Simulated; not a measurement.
All by the program, r2SCAN, independent particles, without spin-orbit coupling, without spin polarisation; meshes and broadenings differ.

Task: Order these by least direct gap, lowest first.
A. Ba2HN (R-3m), 24.0 Å³ an atom
B. BaS (Fm-3m), 32.6 Å³ an atom
C. BaTiO3 (Pm-3m), 12.9 Å³ an atom
D. AlN (F-43m), 10.4 Å³ an atom

Result: A (1.61 eV), C (2.27 eV), B (2.66 eV), D (4.85 eV).

For reference: Ba2HN, least direct gap 1.61 eV, ε∞ = 6.38 along the first axis, strongest peak along the first axis at 3.34 eV; BaTiO3, least direct gap 2.27 eV, ε∞ = 6.06 along the first axis, strongest peak along the first axis at 4.58 eV; BaS, least direct gap 2.66 eV, ε∞ = 4.69 along the first axis, strongest peak along the first axis at 7.20 eV; AlN, least direct gap 4.85 eV, ε∞ = 4.25 along the first axis, strongest peak along the first axis at 8.76 eV.

Wall times in the study that this comes from, which may hold more runs than are used here, on shared hosts:

| run | level | formula | atoms | k-mesh | cutoff | dense mesh | hardware | wall time |
| --- | --- | --- | --- | --- | --- | --- | --- | --- |
| SCF and bands | PBE | Ba2HN | 4 | 7×7×7 | 420 eV | – | 4 threads of Intel Xeon Platinum 8488C (Sapphire Rapids) | 1.8 s |
| SCF and optical response | r2SCAN | Ba2HN | 4 | 7×7×7 | 500 eV | 8×8×8 | 4 threads of Intel Xeon Platinum 8488C (Sapphire Rapids) | 52 s |
| SCF and bands | PBE | BaTiO3 | 5 | 6×6×6 | 420 eV | – | 4 threads of Intel Xeon Platinum 8259CL at 2.50GHz (Skylake/Cascade Lake) | 7.3 s |
| SCF and optical response | r2SCAN | BaTiO3 | 5 | 6×6×6 | 500 eV | 6×6×6 | 4 threads of Intel Xeon Platinum 8259CL at 2.50GHz (Skylake/Cascade Lake) | 19 s |
| SCF and bands | PBE | BaS | 2 | 6×6×6 | 420 eV | – | 4 threads of AMD EPYC 9R14 (Zen 4) | 0.57 s |
| SCF and optical response | r2SCAN | BaS | 2 | 6×6×6 | 500 eV | 8×8×8 | 4 threads of AMD EPYC 9R14 (Zen 4) | 6.9 s |
| SCF and bands | PBE | AlN | 2 | 9×9×9 | 420 eV | – | 4 threads of Intel Xeon 6975P-C (Granite Rapids) | 0.39 s |
| SCF and optical response | r2SCAN | AlN | 2 | 9×9×9 | 500 eV | 10×10×10 | 4 threads of Intel Xeon 6975P-C (Granite Rapids) | 2.1 s |
